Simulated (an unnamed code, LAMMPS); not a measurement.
# Settings and their price: glassy 80GeO2-20K2O (mol %) (105 atoms)

Density of this cell: 3.33 g/cm³. The cell holds 105 atoms: 28 Ge, 14 K and 63 O. Its edges and angles: a = 12.141 Å, b = 12.141 Å, c = 12.141 Å, α = 90.0°, β = 90.0°, γ = 90.0°. 105 atoms (28 Ge, 14 K, 63 O) placed at random at 3.46 g/cm³, melted at 4000 K for 10 ps at fixed volume with the Morse and Coulomb pair potential with partial charges (Pedone, Malavasi, Menziani, Cormack and Segre, J. Phys. Chem. B 110, 11780 (2006)). Quenched from 4000 K to 300 K at 10 K/ps and fixed volume, held 10 ps at zero pressure.

Geometry: as built.

Reference run: Kohn-Sham DFT, PBE, PAW (set soft_2), plane waves (unnamed code), cutoff 420 eV, Γ point, fixed occupations.

* r.m.s. force component: 1.258 eV/Å
* pressure: 5.54 GPa
* gap (highest filled to lowest empty level): 1.12 eV
* SCF cycles: 10
* time: 2.7 min on 4 threads of Arm Neoverse N1, shared host

Q: Estimate how much each variant changes the results, and its time and memory.
- functional LDA
- cutoff 200 eV
- dispersion D3(BJ)
- functional r2SCAN (500 eV)

Each row is set against the plane-wave reference (Kohn-Sham DFT, PBE, PAW (set soft_2), plane waves; r.m.s. force component 1.26 eV/Å). Energies are set beside the reference only for runs with its functional, potentials and electron count. The program adds a Pulay correction for the finite basis to its stress, so pressure follows the cutoff otherwise than in a code without one. Times are for 4 threads of Arm Neoverse N1, shared host. The reference's time includes grids, which some other runs skip.

| run | Δ force, r.m.s. (meV/Å) | share of r.m.s. force (%) | Δ energy (meV/atom) | Δ pressure (GPa) | Δ gap (eV) | cycles | time | host memory (GiB) |
| --- | --- | --- | --- | --- | --- | --- | --- | --- |
| reference | - | - | - | - | - | 10 | 2.7 min | 2.8 |
| functional LDA | 210 | 16.7 | - | -6.73 | -0.0947 | 11 | 2.7 min | 2.6 |
| cutoff 200 eV | 308 | 24.5 | 6405 | 0.109 | -0.497 | 12 | 86 s | 1.2 |
| dispersion D3(BJ) | 7.98 | 0.635 | - | -1.36 | 0 | 10 | 2.3 min | 2.8 |
| functional r2SCAN (500 eV) | 172 | 13.7 | - | -4.56 | 0.512 | 10 | 3.4 min | 5.2 |

Among the changes of functional, dispersion, potentials or spin set against this reference, functional LDA moves the forces most, by 210 meV/Å r.m.s. (17 %). The setting cutoff 200 eV changes forces by 308 meV/Å r.m.s. 

[Hosts, paths, dates, database ids (printed as entryN), source tags and the programs' standing remarks are cut or masked in the printed files.]
